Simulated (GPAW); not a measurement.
Records of electronic-structure calculations.

```
! title: Cu2O (Cuprite): G0W0 with GPAW, start to end
! method: DFT, PBE, plane waves, PAW (and 1 further level or step)
! program: GPAW 26.7.0
! settings of one run: cutoff 600 eV, GPAW PAW setups 1.2.1 data release, 4×4×4 k-mesh, nbands 922
! cost: 4 runs, 6.8 min in all on 8 MPI ranks of Intel Xeon Platinum 8259CL at 2.50GHz (Skylake/Cascade Lake), shared host (the runs of this entry)
! notes: The database entry behind the starting cell differs from later determinations by our own check (0.1 to 0.3 % short, probably kX units). The cell and positions come from the Crystallography Open Database and are kept as given unless a step says otherwise. Limits: no spin polarisation. Bands and cutoff are finite, so the gap is not at the basis limit. The miss can reach some tenths of an eV and take either sign; the mesh is an error of its own. The 4×4×4 mesh is coarse for this cell, which bears on the long-range parts of exchange and screening.
! PBE gap: 0.54 eV, direct
! G0W0 gap on the mesh: 1.26 eV
! GW settings: 4×4×4 mesh, 423 bands, screening to 180 eV, Godby-Needs plasmon pole
! known limits: not at the basis limit; d shell near the gap, gap tends to lie low; coarse k mesh
CELL_PARAMETERS angstrom
4.26000 0.00000 0.00000
0.00000 4.26000 0.00000
0.00000 0.00000 4.26000
ATOMIC_POSITIONS crystal
Cu 0.25000 0.25000 0.25000
Cu 0.25000 0.75000 0.75000
Cu 0.75000 0.75000 0.25000
Cu 0.75000 0.25000 0.75000
O 0.00000 0.00000 0.00000
O 0.50000 0.50000 0.50000
```

[Paths, hosts, dates, memory and timing lines, banners, echoed tables and standing remarks are left out of the program output.]

[Logs are printed without paths, hosts, clocks, repeated set-up lines and the standing remarks that a program may print on its own settings, such as how far it seeks lower states.]

[Runs of the session that timed out or met a known fault of the program may be left out.]

[Hosts, paths, dates, database ids (printed as entryN), source tags and the programs' standing remarks are cut or masked in the printed files.]
